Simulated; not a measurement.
# Al2O3 (R-3c): Si_Al, q = −1, part 2 of 2

Aim: the structure, spin and electronic states of Si_Al in Al2O3 (R-3c) with charge −1. The model is a cell of 80 host atoms with 1 Al taken out and 1 Si put in.

Plane-wave PAW DFT, PBEsol; relaxation and single points of a defect supercell at fixed charge in a uniform background.

So far: Set-up; Relaxation, PBEsol.

## Step 3: Single point on the relaxed structure

Level of this step: plane-wave PAW DFT, PBEsol; single point of a charged defect supercell on the structure relaxed with PBEsol; PAW set soft_1.

Defect states can disperse in a cell of this size, so the energy is taken again at a 2×2×2 shifted mesh, on the relaxed structure. This run also reports how far each state near the gap is spread.

The sampling is now a 2×2×2 shifted mesh.

qm1.point/input.yaml reads:

```yaml
crystal:
  checkpoint: "../qm1.relax.run"
  host: checkpoint
total_charge: -1
basis:
  ecutwfc: 420
  xc_grid: 2
hamiltonian:
  xc: pbesol
  pseudopotentials: { kind: paw, paw: { folder: soft_1 }, xc_functional: pbe }
kpoints:
  mp_grid: { grid: [2, 2, 2], shift: [0.5, 0.5, 0.5] }
scf:
  occupations: { method: fermi_dirac, width: 0.01 }
  max_iter: 60
output:
  forces: true
  eigenvalues: true
  charged_corrections:
    epsilon: [3.29, 3.29, 3.26]
    static_epsilon: [9.66, 9.66, 11.75]
    defect_position: [0.426023, 0.426023, 0.426023]
  eigenstates: { localisation: true }
  populations: true
  band_densities: [{ bands: [v1, v1] }, { bands: [c1, c1] }]
  write_density: true
  write_potential: true
  volumetric_format: npy
  elf: true
checkpoint:
  read: "../qm1.relax.run"
  write: "../qm1.point.run"
  compress: false
  write_wavefunctions: false
  write_every: 100000
```

Command:

```sh
> dft run input.yaml --threads 4 --pin off --max-ram 7536MiB --backend cpu --events-out ev --progress --plain --runs-dir out
```

Numbers of over 12 decimals in the logs are rounded to 6 here.

The program printed:

```text
[...]
crystal.checkpoint: the structure is that of <dir>, a `relax` run, at its step 8: its result, under pbesol at a charge of -1 e; 80 atoms read, 0 with a starting moment; crystal.structure_sha256 for this input is
[...]
Crystal: 80 atoms, lattice volume = 684.717 Å³
Basis set: ecut = 420 eV, 13355 PW (Γ), exchange–correlation on 144×144×144 points (8 copies of the dense FFT grid, shifted against one another)
Bands: 273, of which v1, the nominal top of the filled ones, is band 193 counted from 1 (192 counted from 0)
Symmetry: 1 space group operations
[...]
k-points: 4 of 8 (time reversal used)
[...]
Stability of the state it starts from, as read at its close in the unpolarized treatment: not read negative (Ritz values of 1 − χ₀K, real part plus size of imaginary part, from 1.1 to 2.1, by its mixing steps under no symmetry)
[...]
iter 1 solved again at ethr=1.57e-6 eV; its pass at ethr=3.10e-3 eV (dr2=6.08e-3 eV) is discarded
[...]
SCF iter   7: F=-43910.334963 eV  HF=-43910.334963 eV  |F-HF|=7.81e-9  |Δ(HF+E_count)|=   5.34e-9  Δρ=2.07e-6  dr2=2.23e-8  ethr=2.59e-11  ⟨swp⟩=16.8  Hψ=8172  notcnv=0
SCF 1 converged in 7 iterations: F = -43910.334963 eV  dr2 = 2.23e-8
[...]
SCF converged after 7 iterations
Free energy (F): -43910.334963 eV
[...]
Internal energy: -43910.334963 eV  (E = F + TS)
E sigma→0 (E₀):  -43910.334963 eV
Fermi energy:    13.031830 eV
[...]
--- Forces (eV/Å), atoms counted from 1 ---
  atom   1  Al     0.00332579     0.00270110     0.07129828
  atom   2  Si     0.00210147     0.00149677    -0.00250942
  [... 15 atoms left out ...]
  atom  18  O      0.01830035    -0.06934901    -0.08389956
  [... 1 atom left out ...]
  atom  20  O     -0.06268082    -0.11034744     0.08929495
  [... 4 atoms left out ...]
  atom  25  O     -0.07188538     0.01822690    -0.07994713
  atom  26  O     -0.06227048     0.10894304     0.08491584
  [... 6 atoms left out ...]
  atom  33  Al     0.04908368     0.02753990     0.01093884
  [... 13 atoms left out ...]
  atom  47  O      0.04987051     0.05166579    -0.08226013
  [... 1 atom left out ...]
  atom  49  O      0.13000774    -0.00144360     0.09078431
  [... 13 atoms left out ...]
  atom  63  Al     0.00089397    -0.05831570     0.01450460
  [... 17 atoms left out ...]
  max |Σ_I F_I| component: 2.19e-6 eV/Å
[...]
F Makov-Payne    = n/a  (the rows are of the electrons' constant alone; dft place-levels tells what screens the charge)
[...]
--- Band table (eV) ---
[...]
[... further k-points left out ...]
--- Löwdin populations: 80 sites ---
  site symbol       q [e]
     0     Al      1.7759
     1     Si      3.1019
  [... 15 atoms left out ...]
    17      O      6.7746
  [... 1 atom left out ...]
    19      O      6.7644
  [... 4 atoms left out ...]
    24      O      6.7754
    25      O      6.7651
  [... 6 atoms left out ...]
    32     Al      1.7609
  [... 13 atoms left out ...]
    46      O      6.7749
  [... 1 atom left out ...]
    48      O      6.7634
  [... 13 atoms left out ...]
    62     Al      1.7609
  [... 17 atoms left out ...]
  spilling = 0.008077 (of n_electrons = 386.000000)
--- Band densities, each state counted as filled ---
  window                                       electrons  max residual (eV)  cut levels
  bands: [v1, v1]                               2.000000             1.7e-9           0
  bands: [c1, c1]                               2.000000             2.0e-4           0
```

Wall time 1.9 min (4 threads of Arm Neoverse N1, shared host); peak memory 3.6 GiB.

Under PBEsol at a 2×2×2 shifted mesh the largest force component on this structure is 0.13 eV/Å, so it isn't at rest in these settings.

From eigenstates.tsv, first k-point; energies on the run's zero. The participation number counts the atoms that a state is spread over, of 80; bands count from 0.

| spin | band | energy (eV) | occupation | participation | largest share on | share |
| --- | --- | --- | --- | --- | --- | --- |
| both | 187 | 7.382 | 2.00 | 20.1 | O18 | 0.12 |
| both | 188 | 7.392 | 2.00 | 32.8 | O47 | 0.08 |
| both | 189 | 7.441 | 2.00 | 38.0 | O59 | 0.05 |
| both | 190 | 7.546 | 2.00 | 34.9 | O47 | 0.07 |
| both | 191 | 7.576 | 2.00 | 21.9 | O25 | 0.11 |
| both | 192 | 11.885 | 2.00 | 5.6 | Si2 | 0.36 |
| both | 193 | 14.055 | 0.00 | 65.1 | Si2 | 0.06 |
| both | 194 | 14.654 | 0.00 | 6.9 | Si2 | 0.36 |
| both | 195 | 15.585 | 0.00 | 70.7 | Si2 | 0.05 |
| both | 196 | 15.704 | 0.00 | 7.9 | Si2 | 0.31 |
| both | 197 | 15.713 | 0.00 | 8.1 | Si2 | 0.31 |

Under PBEsol at the first k-point of a 2×2×2 shifted mesh, the highest filled state is spread over 6 of 80 atoms, and the lowest empty one, 2.17 eV above it, is spread over 65 of 80 atoms.

Valence electrons by atom (Löwdin), nearest atoms first, with the excess over far atoms of the same element, which can also hold differences between inequivalent host sites (the log counts sites from 0):

| atom | distance from the centre (Å) | electrons | excess |
| --- | --- | --- | --- |
| Si2 | 0.27 | 3.102 | - |
| O47 | 2.09 | 6.775 | -0.003 |
| O26 | 2.09 | 6.765 | -0.013 |
| O25 | 2.09 | 6.775 | -0.003 |
| O49 | 2.10 | 6.763 | -0.015 |
| O18 | 2.10 | 6.775 | -0.004 |
| O20 | 2.10 | 6.764 | -0.014 |
| Al1 | 2.55 | 1.776 | 0.023 |

Smooth density of the highest filled band in the ac plane at fractional y = 0.426, through the centre, with atoms of Si and O and Al within 0.45 Å of it.

Values in Å⁻³, 13 rows by 16 columns, each cell a mean:
```
0.00 0.00 0.00 0.00 0.00 0.00 0.00 0.00 0.00 0.00 0.00 0.00 0.00 0.00 0.00 0.00
0.00 0.00 0.00 0.00 0.00 0.00 0.00 0.00 0.00 0.00 0.00 0.00 0.00 0.00 0.00 0.00
0.00 0.00 0.01 0.02 0.00 0.00 0.00 0.00 0.00 0.00 0.00 0.00 0.00 0.00 0.00 0.00
0.00 0.00 0.01 0.03 0.01 0.00 0.00 0.00 0.00 0.00 0.00 0.00 0.00 0.00 0.00 0.00
0.00 0.00 0.00 0.00 0.12 0.08 0.00 0.00 0.00 0.00 0.00 0.00 0.00 0.00 0.00 0.00
0.00 0.00 0.00 0.00 0.01 0.02 0.04 0.04 0.01 0.00 0.00 0.00 0.00 0.00 0.00 0.00
0.00 0.00 0.00 0.00 0.01 0.10 0.12 0.15 0.07 0.01 0.00 0.00 0.00 0.00 0.00 0.00
0.00 0.00 0.00 0.00 0.00 0.05 0.17 0.14 0.12 0.03 0.00 0.00 0.00 0.00 0.00 0.00
0.00 0.00 0.00 0.00 0.00 0.00 0.04 0.10 0.10 0.04 0.00 0.00 0.00 0.00 0.00 0.00
0.00 0.00 0.00 0.00 0.00 0.00 0.00 0.01 0.02 0.01 0.00 0.00 0.00 0.00 0.00 0.00
0.00 0.00 0.00 0.00 0.00 0.00 0.00 0.00 0.03 0.01 0.00 0.00 0.00 0.00 0.00 0.00
0.00 0.00 0.00 0.00 0.00 0.00 0.00 0.00 0.01 0.01 0.00 0.00 0.00 0.00 0.00 0.00
0.00 0.00 0.00 0.00 0.00 0.00 0.00 0.00 0.00 0.00 0.00 0.00 0.00 0.00 0.00 0.00
```
Columns run along a (10.3 Å), rows up along c (10.3 Å). Atoms in or near the plane, at fractional coordinates: Si at (0.44, 0.44), O at (0.03, 0.22), O at (0.28, 0.13), Al at (0.42, 0.93), O at (0.03, 0.72), O at (0.25, 0.65), Al at (0.93, 0.43), O at (0.53, 0.21), O at (0.78, 0.13), Al at (0.93, 0.93), O at (0.53, 0.72), O at (0.78, 0.63).

Smooth density of the lowest empty band in the ac plane at fractional y = 0.426, through the centre, with atoms of Si and O and Al within 0.45 Å of it.

Ten steps, logarithmic in the rise over the least value, from '_' (0.00 Å⁻³) to '@' (0.19 Å⁻³), each cell a mean:
```
________________________..............____________________
____________________....__......__________________________
____________________..........::..________________________
______________________..::::::::::........________________
____........______________..::::::..........______________
____..::----..____________..............________________..
::____..--====::--..____..==**==..__..__________________..
....____::--========__::::::++**==________..::..__________
__________......====..--++==::--::__________::--..________
____________..::----..++####**++--........__..::..________
__________..::--++++::++%%@@%%##**==--......__________....
....________..--**##**++%%@@@@%%##**==..____......__......
......________..++%%@@##**%%@@@@%%**++::______............
......______....::**@@@@%%**##%%%%##++--__..____::::..__..
......________....==##@@@@%%**++****++--..______..::::....
........__________..==##%%%%##++::--==--::..____....::....
____....____________..--++****++::__..::::....__......____
..______________________..::--::..______....____..______..
--..____________________..==****--______________________::
::::__________..::..______..--==--..________::::__________
______________..::::________..::::__________..::..________
__________________..______..::::--::..________....________
________________________......::::::::..__________________
______________________............::....__________________
```
Columns run along a (10.3 Å), rows up along c (10.3 Å). Atoms in or near the plane, at fractional coordinates: Si at (0.44, 0.44), O at (0.03, 0.22), O at (0.28, 0.13), Al at (0.42, 0.93), O at (0.03, 0.72), O at (0.25, 0.65), Al at (0.93, 0.43), O at (0.53, 0.21), O at (0.78, 0.13), Al at (0.93, 0.93), O at (0.53, 0.72), O at (0.78, 0.63).

ELF in the ac plane at fractional y = 0.426, through the centre, with atoms of Si and O and Al within 0.45 Å of it. It is the smooth field of the valence electrons, not physical close to the nuclei.

Ten even steps from '0' (0.01) to '9' (0.88), each cell a mean:
```
22101465310000121002553200001
23210377641000033102687530000
01210158863100012211478741000
10000025652122101100147731132
52000222221247631000112321367
86202677411378874101354202588
88612799962278888402689841488
99841688895137989721699983158
89962278897303789841488887214
24541025776310145531147898510
00010001245554101110013688620
00001221146788620001211135411
22102554237899862003553200000
23211477526899874102687530000
01210268742689875201488742000
10100036751246765200147741122
52000011221134432100112321367
86200245311367763001454201588
88621589962279888402789841488
99851489996238889721699984158
89972268888413799851488887214
25541026899720257641147898510
00110001479840001210013688620
10001221124421000001211135411
```
Columns run along a (10.3 Å), rows up along c (10.3 Å). Atoms in or near the plane, at fractional coordinates: Si at (0.44, 0.44), O at (0.03, 0.22), O at (0.28, 0.13), Al at (0.42, 0.93), O at (0.03, 0.72), O at (0.25, 0.65), Al at (0.93, 0.43), O at (0.53, 0.21), O at (0.78, 0.13), Al at (0.93, 0.93), O at (0.53, 0.72), O at (0.78, 0.63).

From the caveats of place-levels on the PBEsol run of this state at a 2×2×2 shifted mesh, each cut to its opening words:

- charge −1: its alignment with the host at atomic sites is doubtful: the mean over the far sites moves by -0.0589 eV from their farther parts to their nearer, more than [...]
- charge −1: its displacements don't fall off away from the defect: farther atoms stand 0.012 Å off the host's places

## Step 4: Outcome

| Property | Result |
| --- | --- |
| charge | −1 |
| total moment | none, the run has no spin polarisation |
| energy gained in the first finished relaxation of this state as set up | 2.56 eV, from the randomly displaced start |
| largest displacement from the ideal sites | 0.27 Å |
| neighbours of Si2 | O 2.00, O 2.00, O 2.00, O 2.28, O 2.29, O 2.29 Å |
| correction by place-levels, image charge and alignment (PBEsol) | 0.20 eV |
| move of Si2 off its site | 0.27 Å |
| highest filled state at the first k-point | spread over 6 of 80 atoms |
| lowest empty state at the first k-point | 2.17 eV above it, spread over 65 of 80 atoms |

At charge −1 the cell relaxes by 2.56 eV from its start (a figure that depends in part on that start) in its first finished relaxation; after the last one (PBEsol) atoms stand up to 0.27 Å from the ideal sites; at the first k-point the highest filled state is spread over 6 of 80 atoms and the lowest empty one lies 2.17 eV above it. place-levels (PBEsol) holds charge −1 at 0 μB, and puts (0/−1) at 5.63 eV (with band filling) (no change of the lowest state) above the valence top, with a gap of 6.04 eV. The energy fell by 2.564 eV from the randomly displaced start; against the sites as typed, Si2 ends farthest off, by 0.27 Å, once the mean shift is taken out. Against a neutral run at the same places, place-levels reads the difference in charge as narrow (1.11 Å where it is widest against the cell, wide from 1.36 Å); the carrier so read can be that of either run. Limits: PBEsol makes the gap too small and tends to spread out bound carriers; force components of up to 0.13 eV/Å remain in a run at the final settings.

[Logs are printed without paths, hosts, clocks, repeated set-up lines and the standing remarks that a program may print on its own settings, such as how far it seeks lower states.]

[Hosts, paths, dates, database ids (printed as entryN), source tags and the programs' standing remarks are cut or masked in the printed files.]

[A defect's name tells the site on which it was built; relaxed atoms can leave that site.]

[For some hosts the program warned that the k-mesh of the response run may be too coarse for force constants and the static dielectric constant; such warnings are not shown here.]
